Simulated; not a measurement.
Computed results, one entry a study.

### LiCl (Fm-3m): from the cell to its phonons

It takes space group Fm-3m (No. 225, cubic). Conventional cell: a = 5.150 Å, b = 5.150 Å, c = 5.150 Å, α = 90.00°, β = 90.00°, γ = 90.00°. Li has 6 Cl at 2.58 Å nearest. Nearest to Cl lie 6 Li at 2.58 Å. Farther neighbours and most contacts between anions are not listed.

| Property | Result |
| --- | --- |
| method | DFT PBE, scalar-relativistic, plane waves, PAW |
| program | unnamed code |
| settings of one run | cutoff 420 eV, 8×8×8 k-mesh, 4×4×4 q-mesh, fixed occupations |
| cost | 3 runs, 34 s in all on 4 threads of Arm Neoverse V2, shared host (the runs of this entry) |
| notes | The database entry behind the starting cell differs from later determinations by our own check (0.1 to 0.3 % short, probably kX units). With the macroscopic field of the longitudinal modes the top of the zone-centre spectrum lies at 383 cm⁻¹, against 167 cm⁻¹ without it. These are harmonic frequencies at zero temperature: anharmonic shifts, linewidths and thermal expansion are left out. |
| space group (within 0.01 Å) | Fm-3m |
| volume per atom | 17.1 Å³ |
| gap on the k-mesh | 6.26 eV |
| highest optical mode at the zone centre (no LO-TO term) | 167 cm⁻¹ |
| top of the zone-centre spectrum with the field | 383 cm⁻¹ |
| lowest optical zone-centre mode | 167 cm⁻¹ |
| mean high-frequency dielectric constant | 2.94 |
| mean static dielectric constant | 15.5 |
| largest Born charge (third of the trace) | 1.19 e |
| lowest mode on the q mesh (acoustic modes at Γ apart) | 73.9 cm⁻¹ |
| highest frequency on the path or at a solved wavevector | 388 cm⁻¹ |
| zero-point energy per atom | 33.6 meV |
| heat capacity at 300 K | 23.3 J/(mol atoms K) |
| vibrational entropy at 300 K | 31.2 J/(mol atoms K) |
| Debye temperature (second moment) | 360 K |
| imaginary modes on the 4×4×4 q mesh | none |

The structure is a minimum as far as tested: no mode is imaginary at the 8 irreducible wavevectors of the 4×4×4 mesh, and the softest away from the acoustic zeros lies at 74 cm⁻¹. Without the field, the optical modes at Γ form one degenerate level at 167 cm⁻¹.

[Hosts, paths, dates, database ids (printed as entryN), source tags and the programs' standing remarks are cut or masked in the printed files.]
